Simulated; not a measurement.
# NiPSe3: which magnetic order is lowest

Does NiPSe3 prefer parallel or opposed moments?

Method: PBE with U = 6 eV on Ni d; plane-wave spin-polarised DFT, collinear, default PAW files, self-consistent single point.

Report form: the programs' logs are mostly left out.

In doubt: warnings of the run leave room for a lower electronic state (step 2), so energies may not be the lowest and differences between runs may mislead.

### Step 1. The structure

It takes space group C2/m (No. 12, monoclinic). The conventional cell has a = 6.160 Å, b = 10.677 Å, c = 6.932 Å, α = 90.00°, β = 107.18°, γ = 90.00°. Ni has 6 Se at 2.50 to 2.51 Å nearest. Nearest to P lie 1 P at 2.24 Å and 3 Se at 2.25 Å. Nearest to Se lie 1 P at 2.25 Å and 2 Ni at 2.50 Å. Nearest to Se lie 1 P at 2.25 Å and 2 Ni at 2.50 to 2.51 Å. Farther neighbours and most contacts between anions are not listed.

### Step 2. Order 1, typed as ferro ++

The density is converged from the given moments; the state reached depends on that start.

All moments start parallel, the simplest order.

File input.yaml:

```yaml
crystal:
  lattice:
    - [3.080181, -5.338396, 0.0]
    - [3.080181, 5.338396, 0.0]
    - [-2.047523, 0.0, 6.623039]
  atoms:
    - { symbol: Ni, position: [0.333351, 0.666649, 0.0], spin: 2.0 }
    - { symbol: Ni, position: [0.666649, 0.333351, 0.0], spin: 2.0 }
    - { symbol: P, position: [0.943587, 0.943587, 0.830796] }
    - { symbol: P, position: [0.056413, 0.056413, 0.169204] }
    - { symbol: Se, position: [0.28155, 0.28155, 0.768851] }
    - { symbol: Se, position: [0.71845, 0.71845, 0.231149] }
    - { symbol: Se, position: [0.922756, 0.564454, 0.768952] }
    - { symbol: Se, position: [0.564454, 0.922756, 0.768952] }
    - { symbol: Se, position: [0.077244, 0.435546, 0.231048] }
    - { symbol: Se, position: [0.435546, 0.077244, 0.231048] }
magnetization:
  spin_polarized: true
kpoints:
  mp_grid: { grid: [6, 6, 4] }
hamiltonian:
  xc: pbe
  hubbard: { sites: [{ species: Ni, l: d, u_eff: 6.0 }] }
scf:
  occupations: { method: fermi_dirac, width: 0.1 }
checkpoint:
  write: ground.run
  compress: false
  write_wavefunctions: false
  write_every: 100000
output:
  write_density: true
  write_potential: true
  elf: true
  volumetric_format: npy
```

Run with:

```console
$ dft run input.yaml --threads 4 --pin off --max-ram 15360MiB --backend cpu --events-out ev --progress --plain --runs-dir out
```

Elapsed: 57 s, on 4 threads of Arm Neoverse V2, shared host; peak memory 1.8 GiB.

Site moment by atom:

```tsv
atom	site moment (μB)
Ni1	1.41
Ni2	1.41
P3	0.02
P4	0.02
Se5	0.08
Se6	0.08
Se7	0.09
Se8	0.09
Se9	0.09
Se10	0.09
```

The run ends ferromagnetic, with moments up to 1.41 μB.

Spin density in the ac plane of the conventional cell at fractional y = 0.000, with atoms of P and Se within 0.2 Å of it.

Ten even steps from '0' (-4.19 × 1e-2 e/Å³) to '9' (4.46 × 1e-2 e/Å³), each cell a mean:
```
55555655444454455
55568876544445555
44579997554555554
44575377555555555
55551266555555676
55665555555556676
55665545555555665
55555544455555555
55555444444455555
55555444444445555
55555554444455555
55555555544455655
66665555555556665
67765555555535655
56655555567405544
44555555568778644
55555444557998655
55554444456766555
55445544445555555
```
Columns run along a (6.2 Å), rows up along c (6.9 Å), edges of the conventional cell, whose origin can differ from the input's. Atoms in or near the plane, at fractional coordinates: P at (0.94, 0.83), P at (0.06, 0.17), Se at (0.28, 0.77), Se at (0.72, 0.23).

Valence density in the ac plane of the conventional cell at fractional y = 0.000, with atoms of P and Se within 0.2 Å of it. It is the smooth field of the valence electrons, not physical close to the nuclei.

Values in e/Å³, 10 rows by 16 columns, each cell a mean:
```
 1  1  0  0  0  0  0  0  0  0  0  0  0  0  1  1
 1  1  1  2 10  8  2  0  0  0  0  0  0  1  0  0
 1  1  1  8 24 12  1  0  0  0  0  0  0  1  0  0
 0  0  0  1  1  1  0  0  0  0  0  0  0  0  0  0
 0  0  0  0  0  0  0  0  0  0  0  0  0  0  0  0
 0  0  0  0  0  0  0  0  0  0  0  0  0  0  0  0
 0  0  0  0  0  0  0  0  0  0  1  2  3  1  0  0
 1  0  1  0  0  0  0  0  0  1  7 27 16  2  1  1
 0  0  1  0  0  0  0  0  0  1  3  5  2  1  1  1
 1  1  0  0  0  0  0  0  0  0  0  0  0  0  0  1
```
Columns run along a (6.2 Å), rows up along c (6.9 Å), edges of the conventional cell, whose origin can differ from the input's. Atoms in or near the plane, at fractional coordinates: P at (0.94, 0.83), P at (0.06, 0.17), Se at (0.28, 0.77), Se at (0.72, 0.23).

ELF in the ac plane of the conventional cell at fractional y = 0.000, with atoms of P and Se within 0.2 Å of it. It is the smooth field of the valence electrons, not physical close to the nuclei.

Values, 10 rows by 16 columns, each cell a mean:
```
0.77 0.69 0.45 0.37 0.52 0.65 0.62 0.43 0.18 0.09 0.07 0.06 0.14 0.38 0.64 0.74
0.41 0.80 0.71 0.59 0.50 0.59 0.73 0.61 0.24 0.05 0.05 0.17 0.45 0.53 0.14 0.05
0.76 0.73 0.68 0.52 0.37 0.54 0.71 0.52 0.13 0.03 0.08 0.24 0.55 0.66 0.48 0.53
0.40 0.56 0.77 0.85 0.86 0.83 0.65 0.26 0.04 0.02 0.05 0.12 0.26 0.37 0.40 0.38
0.09 0.27 0.48 0.55 0.51 0.35 0.14 0.03 0.01 0.01 0.02 0.05 0.07 0.08 0.06 0.05
0.09 0.07 0.08 0.07 0.05 0.03 0.02 0.01 0.03 0.15 0.42 0.64 0.72 0.69 0.50 0.22
0.50 0.51 0.52 0.42 0.23 0.09 0.03 0.03 0.18 0.58 0.80 0.82 0.80 0.78 0.66 0.52
0.52 0.31 0.51 0.65 0.38 0.12 0.04 0.07 0.39 0.68 0.58 0.29 0.36 0.62 0.74 0.81
0.15 0.17 0.42 0.48 0.22 0.06 0.04 0.13 0.47 0.72 0.73 0.62 0.60 0.63 0.75 0.63
0.86 0.76 0.46 0.16 0.08 0.12 0.13 0.13 0.24 0.44 0.54 0.46 0.30 0.30 0.58 0.81
```
Columns run along a (6.2 Å), rows up along c (6.9 Å), edges of the conventional cell, whose origin can differ from the input's. Atoms in or near the plane, at fractional coordinates: P at (0.94, 0.83), P at (0.06, 0.17), Se at (0.28, 0.77), Se at (0.72, 0.23).

### Step 3. Order 2, typed as antiferro q=(0,1/2,0) +−+−

Wavevectors q are in fractions of the reciprocal vectors of the first cell as typed.

Now an order with opposed moments, at the same cutoff and smearing.

The shells start from the occupation matrices of the lowest run so far, in the hope that the orders share one orbital state.

The cell is doubled to 20 atoms to hold this order.

File input.yaml:

```yaml
crystal:
  lattice:
    - [3.080181, -5.338396, 0.0]
    - [6.160362, 10.676792, 0.0]
    - [-2.047523, 0.0, 6.623039]
  atoms:
    - { symbol: Ni, position: [0.333351, 0.3333245, 0.0], spin: 2.0 }
    - { symbol: Ni, position: [0.333351, 0.8333245, 0.0], spin: -2.0 }
    - { symbol: Ni, position: [0.666649, 0.1666755, 0.0], spin: 2.0 }
    - { symbol: Ni, position: [0.666649, 0.6666755, 0.0], spin: -2.0 }
    - { symbol: P, position: [0.943587, 0.4717935, 0.830796] }
    - { symbol: P, position: [0.943587, 0.9717935, 0.830796] }
    - { symbol: P, position: [0.056413, 0.0282065, 0.169204] }
    - { symbol: P, position: [0.056413, 0.5282065, 0.169204] }
    - { symbol: Se, position: [0.28155, 0.140775, 0.768851] }
    - { symbol: Se, position: [0.28155, 0.640775, 0.768851] }
    - { symbol: Se, position: [0.71845, 0.359225, 0.231149] }
    - { symbol: Se, position: [0.71845, 0.859225, 0.231149] }
    - { symbol: Se, position: [0.922756, 0.282227, 0.768952] }
    - { symbol: Se, position: [0.922756, 0.782227, 0.768952] }
    - { symbol: Se, position: [0.564454, 0.461378, 0.768952] }
    - { symbol: Se, position: [0.564454, 0.961378, 0.768952] }
    - { symbol: Se, position: [0.077244, 0.217773, 0.231048] }
    - { symbol: Se, position: [0.077244, 0.717773, 0.231048] }
    - { symbol: Se, position: [0.435546, 0.038622, 0.231048] }
    - { symbol: Se, position: [0.435546, 0.538622, 0.231048] }
magnetization:
  spin_polarized: true
kpoints:
  mp_grid: { grid: [6, 3, 4] }
hamiltonian:
  xc: pbe
  hubbard:
    occupation_matrices:
      a0_more:
        matrix:
          - [0.9941, -0.0001, 0.0, 0.0, 0.0]
          - [-0.0001, 0.9907, 0.0, 0.0008, 0.0]
          - [0.0, 0.0, 0.9908, 0.0, -0.0009]
          - [0.0, 0.0008, 0.0, 0.9916, 0.0]
          - [0.0, 0.0, -0.0009, 0.0, 0.9915]
      a0_less:
        matrix:
          - [0.9903, 0.0007, 0.0, 0.0005, 0.0]
          - [0.0007, 0.5287, 0.0, -0.3094, 0.0]
          - [0.0, 0.0, 0.5209, 0.0, 0.3136]
          - [0.0005, -0.3094, 0.0, 0.7752, 0.0]
          - [0.0, 0.0, 0.3136, 0.0, 0.7729]
      a1_more:
        matrix:
          - [0.9941, -0.0001, 0.0, 0.0, 0.0]
          - [-0.0001, 0.9907, 0.0, 0.0008, 0.0]
          - [0.0, 0.0, 0.9908, 0.0, -0.0009]
          - [0.0, 0.0008, 0.0, 0.9916, 0.0]
          - [0.0, 0.0, -0.0009, 0.0, 0.9915]
      a1_less:
        matrix:
          - [0.9903, 0.0007, 0.0, 0.0005, 0.0]
          - [0.0007, 0.5287, 0.0, -0.3094, 0.0]
          - [0.0, 0.0, 0.5209, 0.0, 0.3136]
          - [0.0005, -0.3094, 0.0, 0.7752, 0.0]
          - [0.0, 0.0, 0.3136, 0.0, 0.7729]
    sites:
      - { site: 0, l: d, u_eff: 6.0, starting_ns: [{ spin: up, occupation_matrix: a0_more }, { spin: down, occupation_matrix: a0_less }] }
      - { site: 1, l: d, u_eff: 6.0, starting_ns: [{ spin: up, occupation_matrix: a0_less }, { spin: down, occupation_matrix: a0_more }] }
      - { site: 2, l: d, u_eff: 6.0, starting_ns: [{ spin: up, occupation_matrix: a1_more }, { spin: down, occupation_matrix: a1_less }] }
      - { site: 3, l: d, u_eff: 6.0, starting_ns: [{ spin: up, occupation_matrix: a1_less }, { spin: down, occupation_matrix: a1_more }] }
scf:
  occupations: { method: fermi_dirac, width: 0.1 }
  lower_state_search: "off"
checkpoint:
  write: ground.run
  compress: false
  write_wavefunctions: false
  write_every: 100000
```

Run time: 85 s. Hardware: 4 threads; peak memory 4.9 GiB; 5.6 min of CPU time.

Site moment by atom:

```tsv
atom	site moment (μB)
Ni1	1.37
Ni2	-1.37
Ni3	1.37
Ni4	-1.37
P5	0.00
P6	0.00
P7	0.00
P8	0.00
Se9	0.05
Se10	-0.05
Se11	0.05
Se12	-0.05
Se13	0.06
Se14	-0.06
Se15	0.00
Se16	0.00
Se17	0.06
Se18	-0.06
Se19	0.00
Se20	0.00
```

The run ends antiferromagnetic, with moments up to 1.37 μB, 9.92 meV an atom below the first run in free energy.

### Step 4. Order 3, typed as antiferro +−

To compare like with like, the orbital state of the lowest run so far is carried over.

File input.yaml:

```yaml
crystal:
  lattice:
    - [3.080181, -5.338396, 0.0]
    - [3.080181, 5.338396, 0.0]
    - [-2.047523, 0.0, 6.623039]
  atoms:
    - { symbol: Ni, position: [0.333351, 0.666649, 0.0], spin: 2.0 }
    - { symbol: Ni, position: [0.666649, 0.333351, 0.0], spin: -2.0 }
    - { symbol: P, position: [0.943587, 0.943587, 0.830796] }
    - { symbol: P, position: [0.056413, 0.056413, 0.169204] }
    - { symbol: Se, position: [0.28155, 0.28155, 0.768851] }
    - { symbol: Se, position: [0.71845, 0.71845, 0.231149] }
    - { symbol: Se, position: [0.922756, 0.564454, 0.768952] }
    - { symbol: Se, position: [0.564454, 0.922756, 0.768952] }
    - { symbol: Se, position: [0.077244, 0.435546, 0.231048] }
    - { symbol: Se, position: [0.435546, 0.077244, 0.231048] }
magnetization:
  spin_polarized: true
kpoints:
  mp_grid: { grid: [6, 6, 4] }
hamiltonian:
  xc: pbe
  hubbard:
    occupation_matrices:
      a0_more:
        matrix:
          - [0.9936, -0.0002, 0.0002, 0.0, 0.0]
          - [-0.0002, 0.9892, 0.0002, 0.0002, 0.0]
          - [0.0002, 0.0002, 0.9892, 0.0, -0.0003]
          - [0.0, 0.0002, 0.0, 0.9903, 0.0001]
          - [0.0, 0.0, -0.0003, 0.0001, 0.9904]
      a0_less:
        matrix:
          - [0.9901, 0.0002, 0.0002, 0.0001, -0.0003]
          - [0.0002, 0.5366, -0.002, -0.3039, 0.0015]
          - [0.0002, -0.002, 0.534, -0.0011, 0.305]
          - [0.0001, -0.3039, -0.0011, 0.7786, 0.0009]
          - [-0.0003, 0.0015, 0.305, 0.0009, 0.7781]
      a1_more:
        matrix:
          - [0.9936, -0.0002, 0.0002, 0.0, 0.0]
          - [-0.0002, 0.9892, 0.0002, 0.0002, 0.0]
          - [0.0002, 0.0002, 0.9892, 0.0, -0.0003]
          - [0.0, 0.0002, 0.0, 0.9903, 0.0001]
          - [0.0, 0.0, -0.0003, 0.0001, 0.9904]
      a1_less:
        matrix:
          - [0.9901, 0.0002, 0.0002, 0.0001, -0.0003]
          - [0.0002, 0.5366, -0.002, -0.3039, 0.0015]
          - [0.0002, -0.002, 0.534, -0.0011, 0.305]
          - [0.0001, -0.3039, -0.0011, 0.7786, 0.0009]
          - [-0.0003, 0.0015, 0.305, 0.0009, 0.7781]
    sites:
      - { site: 0, l: d, u_eff: 6.0, starting_ns: [{ spin: up, occupation_matrix: a0_more }, { spin: down, occupation_matrix: a0_less }] }
      - { site: 1, l: d, u_eff: 6.0, starting_ns: [{ spin: up, occupation_matrix: a1_less }, { spin: down, occupation_matrix: a1_more }] }
scf:
  occupations: { method: fermi_dirac, width: 0.1 }
  lower_state_search: "off"
checkpoint:
  write: ground.run
  compress: false
  write_wavefunctions: false
  write_every: 100000
```

It took 2.1 min on 4 threads; peak memory 2.4 GiB.

Site moment by atom:

```tsv
atom	site moment (μB)
Ni1	1.37
Ni2	-1.37
P3	0.00
P4	0.00
Se5	0.00
Se6	0.00
Se7	0.00
Se8	0.00
Se9	0.00
Se10	0.00
```

The run ends antiferromagnetic, with moments up to 1.37 μB, 8.01 meV an atom below the first run in free energy.

(Part 1 of 2 ends here.)

[Logs and program files are shortened in this print: banners, set-up blocks, solver, clock and traceback lines can be left out without a mark of their own.]

[Logs are printed without paths, hosts, clocks, repeated set-up lines and the standing remarks that a program may print on its own settings, such as how far it seeks lower states.]

[Hosts, paths, dates, database ids (printed as entryN), source tags and the programs' standing remarks are cut or masked in the printed files.]

[Where a cell is said to come from a database of computed structures, the database is the Materials Project.]
